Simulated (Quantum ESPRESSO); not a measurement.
# The (001) face of hcp Tl (6-atom slab): surface electronic structure, part 6 of 7

How far below the vacuum do the levels of the (001) face of hcp Tl (6-atom slab) lie, and where along the normal do they sit? Spin–orbit coupling is left out of the bands unless a step names it.

Quantum ESPRESSO 7.5; DFT, PBEsol, plane waves, ultrasoft GBRV pseudopotentials, scalar-relativistic.

So far, work function, upper face (eV): step 7 (planar potential and vacuum level) 3.74.

### 8. Bands by layer

The bands are solved at chosen points on the fixed potential, and their plane-wave coefficients give each state's share by layer.

bands.in reads:

```
&control
  calculation = 'bands'
  prefix = 'pes'
  outdir = './tmp'
  pseudo_dir = './pp'
  verbosity = 'high'
/
&system
  ibrav = 0
  nat = 6
  ntyp = 1
  ecutwfc = 40.0
  ecutrho = 200.0
  occupations = 'smearing'
  nbnd = 50
  smearing = 'fd'
  degauss = 0.00367
/
&electrons
  conv_thr = 3.6e-08
  mixing_beta = 0.3
  electron_maxstep = 120
  mixing_mode = 'local-TF'
  diago_full_acc = .true.
/
ATOMIC_SPECIES
Tl 204.3800 tl_pbesol_v1.2.uspp.F.UPF
CELL_PARAMETERS angstrom
 3.455999730 0.000000000 0.000000000
 -1.727999860 2.992982160 0.000000000
 0.000000000 0.000000000 29.812497350
ATOMIC_POSITIONS crystal
Tl 0.333333330 0.666666670 0.731630930
Tl 0.666666670 0.333333330 0.638543580
Tl 0.333333330 0.666666670 0.546331240
Tl 0.666666670 0.333333330 0.453668760
Tl 0.333333330 0.666666670 0.361456420
Tl 0.666666670 0.333333330 0.268369070
K_POINTS crystal
48
 0.33333333 0.33333333 0.00000000 1
 0.31666667 0.31666667 0.00000000 1
 0.30000000 0.30000000 0.00000000 1
 0.28333333 0.28333333 0.00000000 1
 0.26666667 0.26666667 0.00000000 1
 0.25000000 0.25000000 0.00000000 1
 ! [... 40 more points ...]
 0.36666667 0.26666667 0.00000000 1
 0.35000000 0.30000000 0.00000000 1
```

Command:

```console
> OMP_NUM_THREADS=1 mpirun -n 4 pw.x -nk 4 -in bands.in > bands.out
```

What it wrote:

```text
[banner, memory and clock lines left out]
Program PWSCF v.7.5 starts

          URL

     Atomic positions and unit cell read from directory:
     ./tmp/pes.save/

     Message from routine setup:
     using ibrav=0 with symmetry is DISCOURAGED, use correct ibrav instead

     G-vector sticks info

     bravais-lattice index     =            0
     lattice parameter (alat)  =       6.5309  a.u.
     unit-cell volume          =    2081.0034 (a.u.)^3
     number of atoms/cell      =            6
     number of atomic types    =            1
     number of electrons       =        78.00
     number of Kohn-Sham states=           50
     kinetic-energy cutoff     =      40.0000  Ry
     charge density cutoff     =     200.0000  Ry
     Exchange-correlation= SLA  PW   PSX  PSC
                           (   1   4  10   8   0   0   0)

     celldm(1)=   6.530893  celldm(2)=   0.000000  celldm(3)=   0.000000
     celldm(4)=   0.000000  celldm(5)=   0.000000  celldm(6)=   0.000000

     crystal axes: (cart. coord. in units of alat)
               a(1) = (   1.000000   0.000000   0.000000 )
               a(2) = (  -0.500000   0.866025   0.000000 )
               a(3) = (   0.000000   0.000000   8.626302 )

     reciprocal axes: (cart. coord. in units 2 pi/alat)
               b(1) = (  1.000000  0.577351 -0.000000 )
               b(2) = (  0.000000  1.154701  0.000000 )
               b(3) = (  0.000000 -0.000000  0.115925 )

     PseudoPot. # 1 for Tl read from file:
     ./pp/tl_pbesol_v1.2.uspp.F.UPF
     Pseudo is Ultrasoft + core correction, Zval = 13.0
     Generated by new atomic code, or converted to UPF format
     Using radial grid of  899 points,  6 beta functions with:
                l(1) =   0
                l(2) =   0
                l(3) =   1
                l(4) =   1
                l(5) =   2
                l(6) =   2
     Q(r) pseudized with  6 coefficients,  rinner =    1.100   1.100   1.100
                                                       1.100   1.100

     atomic species   valence    mass     pseudopotential
     Tl               13.00   204.38000     Tl( 1.00)

     12 Sym. Ops., with inversion, found

                                    s                        frac. trans.

      isym =  1     identity

 cryst.   s( 1) = (     1          0          0      )
                  (     0          1          0      )
                  (     0          0          1      )

 cart.    s( 1) = (  1.0000000  0.0000000  0.0000000 )
                  (  0.0000000  1.0000000  0.0000000 )
                  (  0.0000000  0.0000000  1.0000000 )

      isym =  2     180 deg rotation - cart. axis [1,0,0]

 cryst.   s( 2) = (     1          0          0      )
                  (    -1         -1          0      )
                  (     0          0         -1      )

 cart.    s( 2) = (  1.0000000 -0.0000000  0.0000000 )
                  (  0.0000000 -1.0000000  0.0000000 )
                  (  0.0000000  0.0000000 -1.0000000 )

      isym =  3     120 deg rotation - cryst. axis [0,0,1]

 cryst.   s( 3) = (     0          1          0      )
                  (    -1         -1          0      )
                  (     0          0          1      )

 cart.    s( 3) = ( -0.5000000 -0.8660258  0.0000000 )
                  (  0.8660250 -0.5000000  0.0000000 )
                  (  0.0000000  0.0000000  1.0000000 )

      isym =  4     120 deg rotation - cryst. axis [0,0,-1]

 cryst.   s( 4) = (    -1         -1          0      )
                  (     1          0          0      )
                  (     0          0          1      )

 cart.    s( 4) = ( -0.5000000  0.8660258  0.0000000 )
                  ( -0.8660250 -0.5000000  0.0000000 )
                  (  0.0000000  0.0000000  1.0000000 )

      isym =  5     180 deg rotation - cryst. axis [0,1,0]

 cryst.   s( 5) = (    -1         -1          0      )
[...]
cart.    s( 5) = ( -0.5000000 -0.8660258  0.0000000 )
[...]
isym =  6     180 deg rotation - cryst. axis [1,1,0]

 cryst.   s( 6) = (     0          1          0      )
[...]
cart.    s( 6) = ( -0.5000000  0.8660258  0.0000000 )
[...]
isym =  7     inversion

 cryst.   s( 7) = (    -1          0          0      )
[...]
cart.    s( 7) = ( -1.0000000 -0.0000000  0.0000000 )
[...]
isym =  8     inv. 180 deg rotation - cart. axis [1,0,0]

 cryst.   s( 8) = (    -1          0          0      )
[...]
cart.    s( 8) = ( -1.0000000  0.0000000  0.0000000 )
[...]
isym =  9     inv. 120 deg rotation - cryst. axis [0,0,1]

 cryst.   s( 9) = (     0         -1          0      )
[...]
cart.    s( 9) = (  0.5000000  0.8660258  0.0000000 )
[...]
isym = 10     inv. 120 deg rotation - cryst. axis [0,0,-1]

 cryst.   s(10) = (     1          1          0      )
[...]
cart.    s(10) = (  0.5000000 -0.8660258  0.0000000 )
[...]
isym = 11     inv. 180 deg rotation - cryst. axis [0,1,0]

 cryst.   s(11) = (     1          1          0      )
                  (     0         -1          0      )
                  (     0          0          1      )

 cart.    s(11) = (  0.5000000  0.8660258  0.0000000 )
                  (  0.8660250 -0.5000000  0.0000000 )
                  (  0.0000000  0.0000000  1.0000000 )

      isym = 12     inv. 180 deg rotation - cryst. axis [1,1,0]

 cryst.   s(12) = (     0         -1          0      )
                  (    -1          0          0      )
                  (     0          0          1      )

 cart.    s(12) = (  0.5000000 -0.8660258  0.0000000 )
                  ( -0.8660250 -0.5000000  0.0000000 )
                  (  0.0000000  0.0000000  1.0000000 )

   Cartesian axes

     site n.     atom                  positions (alat units)
         1        Tl     tau(   1) = (  -0.0000000   0.5773500   6.3112693  )
         2        Tl     tau(   2) = (   0.5000000   0.2886750   5.5082698  )
         3        Tl     tau(   3) = (  -0.0000000   0.5773500   4.7128183  )
         4        Tl     tau(   4) = (   0.5000000   0.2886750   3.9134837  )
         5        Tl     tau(   5) = (  -0.0000000   0.5773500   3.1180322  )
         6        Tl     tau(   6) = (   0.5000000   0.2886750   2.3150326  )

   Crystallographic axes

     site n.     atom                  positions (cryst. coord.)
         1        Tl     tau(   1) = (  0.3333333  0.6666667  0.7316309  )
         2        Tl     tau(   2) = (  0.6666667  0.3333333  0.6385436  )
[...]
k(    5) = (   0.2666667   0.4618804   0.0000000), wk =   0.0416667
        k(    6) = (   0.2500000   0.4330129   0.0000000), wk =   0.0416667
        k(    7) = (   0.2333333   0.4041454   0.0000000), wk =   0.0416667
        k(    8) = (   0.2166667   0.3752779   0.0000000), wk =   0.0416667
        k(    9) = (   0.2000000   0.3464103   0.0000000), wk =   0.0416667
        k(   10) = (   0.1833333   0.3175428   0.0000000), wk =   0.0416667
        k(   11) = (   0.1666667   0.2886753   0.0000000), wk =   0.0416667
        k(   12) = (   0.1500000   0.2598077   0.0000000), wk =   0.0416667
        k(   13) = (   0.1333333   0.2309402   0.0000000), wk =   0.0416667
        k(   14) = (   0.1166667   0.2020727   0.0000000), wk =   0.0416667
        k(   15) = (   0.1000000   0.1732052   0.0000000), wk =   0.0416667
        k(   16) = (   0.0833333   0.1443376   0.0000000), wk =   0.0416667
[...]
cryst. coord.
[...]
k(   41) = (   0.4666667   0.0666667   0.0000000), wk =   0.0416667
        k(   42) = (   0.4500000   0.1000000   0.0000000), wk =   0.0416667
        k(   43) = (   0.4333333   0.1333333   0.0000000), wk =   0.0416667
        k(   44) = (   0.4166667   0.1666667   0.0000000), wk =   0.0416667
        k(   45) = (   0.4000000   0.2000000   0.0000000), wk =   0.0416667
        k(   46) = (   0.3833333   0.2333333   0.0000000), wk =   0.0416667
        k(   47) = (   0.3666667   0.2666667   0.0000000), wk =   0.0416667
        k(   48) = (   0.3500000   0.3000000   0.0000000), wk =   0.0416667

     Dense  grid:    99487 G-vectors     FFT dimensions: (  30,  30, 256)

     Smooth grid:    71009 G-vectors     FFT dimensions: (  27,  27, 240)

     Dynamical RAM for                 wfc:       6.78 MB

     Dynamical RAM for     wfc (w. buffer):       6.78 MB

     Dynamical RAM for           str. fact:       1.52 MB

     Dynamical RAM for           local pot:       0.00 MB

     Dynamical RAM for          nlocal pot:      14.65 MB

     Dynamical RAM for                qrad:       1.14 MB

     Dynamical RAM for          rho,v,vnew:       9.83 MB

     Dynamical RAM for           G-vectors:       6.23 MB

     Dynamical RAM for          h,s,v(r/c):       0.46 MB

     Dynamical RAM for          <psi|beta>:       0.08 MB

     Dynamical RAM for                 psi:      13.57 MB

     Dynamical RAM for                hpsi:      13.57 MB

     Dynamical RAM for                spsi:      13.57 MB

     Dynamical RAM for      wfcinit/wfcrot:      13.62 MB

     Dynamical RAM for           addusdens:      74.00 MB

     Check: negative core charge=   -0.000006

     The potential is recalculated from file :
     ./tmp/pes.save/charge-density

     negative rho (up, down):  3.011E-01 0.000E+00
     Starting wfcs are   54 randomized atomic wfcs

     Band Structure Calculation
     Davidson diagonalization with overlap

     Computing kpt #:     1  of    12 on this pool

     Computing kpt #:     2  of    12 on this pool

     Computing kpt #:     3  of    12 on this pool

     Computing kpt #:     4  of    12 on this pool

     Computing kpt #:     5  of    12 on this pool

     Computing kpt #:     6  of    12 on this pool

     Computing kpt #:     7  of    12 on this pool

     Computing kpt #:     8  of    12 on this pool

     Computing kpt #:     9  of    12 on this pool

     Computing kpt #:    10  of    12 on this pool

     Computing kpt #:    11  of    12 on this pool

     Computing kpt #:    12  of    12 on this pool
     c_bands:  1 eigenvalues not converged

     ethr =  4.62E-11,  avg # of iterations = 75.4

     End of band structure calculation

          k = 0.3333 0.5774 0.0000 (  8832 PWs)   bands (ev):

    -7.5022  -7.4356  -7.4192  -7.4192  -7.3759  -7.3759  -7.3030  -7.2875
    -7.2875  -7.1957  -7.1957  -7.1648  -7.1549  -7.1458  -7.1451  -7.1451
    -7.1145  -7.0988  -7.0988  -7.0488  -7.0221  -6.9876  -6.9523  -6.9406
    -6.9406  -6.8243  -6.8243  -6.8189  -6.7851  -6.7851  -0.2932  -0.2932
    -0.0918  -0.0918   0.1201   0.1201   3.0446   3.4485   3.5909   3.5909
     4.0984   4.3744   4.3744   4.9078   5.4345   5.4345   5.8216   6.6586
     7.7309   7.7309

          k = 0.3167 0.5485 0.0000 (  8838 PWs)   bands (ev):

    -7.5010  -7.4384  -7.4217  -7.4201  -7.3819  -7.3681  -7.3021  -7.2981
    -7.2825  -7.2073  -7.2029  -7.1911  -7.1708  -7.1598  -7.1300  -7.1210
    -7.1127  -7.1009  -7.0778  -7.0427  -7.0212  -6.9914  -6.9514  -6.9378
    -6.9376  -6.8331  -6.8189  -6.8173  -6.7825  -6.7776  -0.5578  -0.3155
    -0.0737  -0.0027   0.0785   0.1624   3.0981   3.4286   3.5290   3.5452
     4.1032   4.3515   4.5444   5.0053   5.2086   5.6519   5.9492   6.7911
     7.4318   7.9705

          k = 0.3000 0.5196 0.0000 (  8872 PWs)   bands (ev):

    -7.4972  -7.4432  -7.4254  -7.4251  -7.3885  -7.3578  -7.3108  -7.3048
    -7.2805  -7.2255  -7.2195  -7.2183  -7.1969  -7.1760  -7.1380  -7.1094
    -7.0875  -7.0777  -7.0652  -7.0341  -7.0148  -6.9984  -6.9490  -6.9344
    -6.9322  -6.8445  -6.8165  -6.8120  -6.7719  -6.7622  -0.9015  -0.6232
[...]
7.0998   8.0629

          k = 0.2833 0.4907 0.0000 (  8891 PWs)   bands (ev):

[...]
7.3506   7.9574

          k = 0.2667 0.4619 0.0000 (  8881 PWs)   bands (ev):

[...]
7.3672   8.0630

          k = 0.2500 0.4330 0.0000 (  8897 PWs)   bands (ev):

[...]
7.5360   8.4433

          k = 0.2333 0.4041 0.0000 (  8895 PWs)   bands (ev):

[...]
7.9688   8.5418

          k = 0.2167 0.3753 0.0000 (  8891 PWs)   bands (ev):

[...]
8.3797   8.6446

          k = 0.2000 0.3464 0.0000 (  8879 PWs)   bands (ev):

[...]
8.8084   9.0602

          k = 0.1833 0.3175 0.0000 (  8913 PWs)   bands (ev):

[...]
8.9998   9.0294

          k = 0.1667 0.2887 0.0000 (  8923 PWs)   bands (ev):

[...]
8.8949   9.3317

          k = 0.1500 0.2598 0.0000 (  8915 PWs)   bands (ev):

[...]
9.1705   9.7736

          k = 0.1333 0.2309 0.0000 (  8933 PWs)   bands (ev):

[...]
9.3106   9.9313

          k = 0.1167 0.2021 0.0000 (  8947 PWs)   bands (ev):

[...]
9.4062  10.3363

          k = 0.1000 0.1732 0.0000 (  8937 PWs)   bands (ev):

[...]
9.8075  10.6153

          k = 0.0833 0.1443 0.0000 (  8949 PWs)   bands (ev):

[...]
k = 0.4667 0.3464 0.0000 (  8840 PWs)   bands (ev):

[...]
8.7384   9.2387

          k = 0.4500 0.3753 0.0000 (  8852 PWs)   bands (ev):

[...]
8.6760   8.8053

          k = 0.4333 0.4041 0.0000 (  8846 PWs)   bands (ev):

[...]
8.4382   8.8543

          k = 0.4167 0.4330 0.0000 (  8856 PWs)   bands (ev):

[...]
8.1701   8.8034

          k = 0.4000 0.4619 0.0000 (  8874 PWs)   bands (ev):

[...]
7.8996   8.5338

          k = 0.3833 0.4907 0.0000 (  8864 PWs)   bands (ev):

[...]
7.9403   7.9747

          k = 0.3667 0.5196 0.0000 (  8858 PWs)   bands (ev):

[...]
-0.0960  -0.0556   0.0887   0.1311   3.1147   3.1882   3.2170   3.5455
     4.2944   4.4842   4.7179   5.2231   5.3057   5.5244   6.4056   7.0955
     7.4230   8.0106

          k = 0.3500 0.5485 0.0000 (  8830 PWs)   bands (ev):

    -7.5013  -7.4396  -7.4243  -7.4180  -7.3776  -7.3722  -7.3096  -7.2929
    -7.2829  -7.2186  -7.1951  -7.1839  -7.1764  -7.1622  -7.1285  -7.1235
    -7.1093  -7.1029  -7.0761  -7.0385  -7.0201  -6.9923  -6.9513  -6.9359
    -6.9356  -6.8298  -6.8190  -6.8180  -6.7833  -6.7793  -0.5048  -0.2711
    -0.1265   0.0176   0.0459   0.1551   3.0893   3.3790   3.4145   3.6211
     4.2670   4.3126   4.4427   5.0618   5.2740   5.4981   5.9839   6.8307
     7.4772   7.9356

     XML data file, pseudopotentials, collected wavefunctions

                                        0.00s GPU  (     750 calls)
```

Run time: 6.4 min. Hardware: 4 MPI ranks of Intel Xeon at 2.50GHz (Skylake/Cascade Lake), shared host; 24 min of CPU time.

A(k,E), total over k along the path and E. Zero: Fermi level.

Values in eV⁻¹, 12 rows by 16 columns, each cell a mean:
```
1.52 2.38 1.90 2.64 0.76 0.92 1.12 1.03 0.78 1.79 1.59 0.92 0.82 1.59 2.05 1.42
2.28 2.71 2.35 1.85 0.82 0.41 0.29 0.32 0.63 1.36 1.82 1.32 0.92 1.00 2.13 2.11
2.82 1.57 3.12 1.06 0.38 0.72 0.86 0.82 0.52 0.67 1.76 1.55 0.52 0.62 1.98 2.89
3.15 3.72 2.21 1.05 0.86 0.42 0.25 0.29 0.69 0.96 2.09 1.27 1.14 1.19 1.41 3.03
2.96 1.82 0.34 0.60 0.67 0.74 0.88 0.84 0.58 0.83 0.84 2.09 1.94 2.08 2.72 3.04
0.41 0.27 0.14 0.11 0.53 0.85 0.68 0.78 0.79 0.22 0.15 1.36 2.39 2.32 1.36 0.45
0.31 0.28 0.16 0.08 0.08 0.20 0.42 0.30 0.12 0.08 0.11 0.29 0.66 0.51 0.32 0.31
2.14 1.77 0.90 0.20 0.08 0.07 0.08 0.07 0.07 0.11 0.46 1.02 0.68 0.76 1.36 2.01
3.41 1.77 1.19 0.94 0.43 0.14 0.10 0.12 0.23 0.74 1.08 1.62 3.14 3.39 3.48 3.71
0.61 1.75 1.21 0.98 0.83 0.89 0.84 0.87 0.88 0.87 1.04 1.46 2.11 1.98 1.34 0.46
0.13 0.89 1.51 1.02 0.91 0.84 0.64 0.74 0.92 0.89 1.20 1.61 0.47 0.28 0.18 0.12
0.06 0.15 1.32 1.27 0.93 0.70 0.58 0.65 0.83 1.03 1.51 0.66 0.10 0.09 0.07 0.06
```
Columns: k along the path (Å⁻¹) from 0 to 2.87; rows upwards: E (eV) from -7.7 to 2.86.

A(k,E), top over k along the path and E. Zero: Fermi level.

Ten even steps from '0' (0.01 eV⁻¹) to '9' (0.90 eV⁻¹), each cell a mean:
```
135542732333333324551133334531
134645410001111001433311125331
446437321000000011343212213433
655365323321112332354210001466
663364100123332100244310001356
753753320000000001244211111268
668532123100000122134221112346
675200111232223310113423343466
221000011012221001001443345542
000000001100000110000245554210
000000000111111100000034432000
000000000000100000000001100000
000000000000000000000000000000
222100000000000000000000001112
985211000000000000001232335789
654321100000000000112357777666
124322111000000011022345544321
002332210111111101223333321000
001333121000000012133320000000
000133311221112221223200000000
000023231112221113232100000000
000002322210001232321000000000
```
Columns: k along the path (Å⁻¹) from 0 to 2.87; rows upwards: E (eV) from -7.7 to 2.86.

A(k,E), middle over k along the path and E. Zero: Fermi level.

Ten even steps from '0' (0.01 eV⁻¹) to '9' (0.84 eV⁻¹), each cell a mean:
```
343342641111111114231011132333
234544610000000002313100134222
345527310000000001422212225323
644244111110000111242310002656
452252100001111000122320012664
442554210000000000232122232254
536763111000000011153112212235
899510210111111100224212222358
552100021000100002103433334675
110000002100000120000543335411
000000000122122100000155552100
000000000001110000000012110000
000000000000000000000000000000
123320000000000000001100000111
884222000000000000023442234688
853211210000000001221247777668
243211122100000122111234444442
013321111222222211111234443200
002321111001110011112232110000
000322101111011110113310000000
000132210011111001132200000000
000023221100000111223000000000
```
Columns: k along the path (Å⁻¹) from 0 to 2.87; rows upwards: E (eV) from -7.7 to 2.86.

(Part 6 of 7 ends here.)

[Logs are printed without paths, hosts, clocks, repeated set-up lines and the standing remarks that a program may print on its own settings, such as how far it seeks lower states.]

[Hosts, paths, dates, database ids (printed as entryN), source tags and the programs' standing remarks are cut or masked in the printed files.]

[Maps of the electrostatic potential energy from the unnamed code leave out the sawtooth potential of an applied field or a dipole correction, so their vacuum need not be flat; work functions include it.]
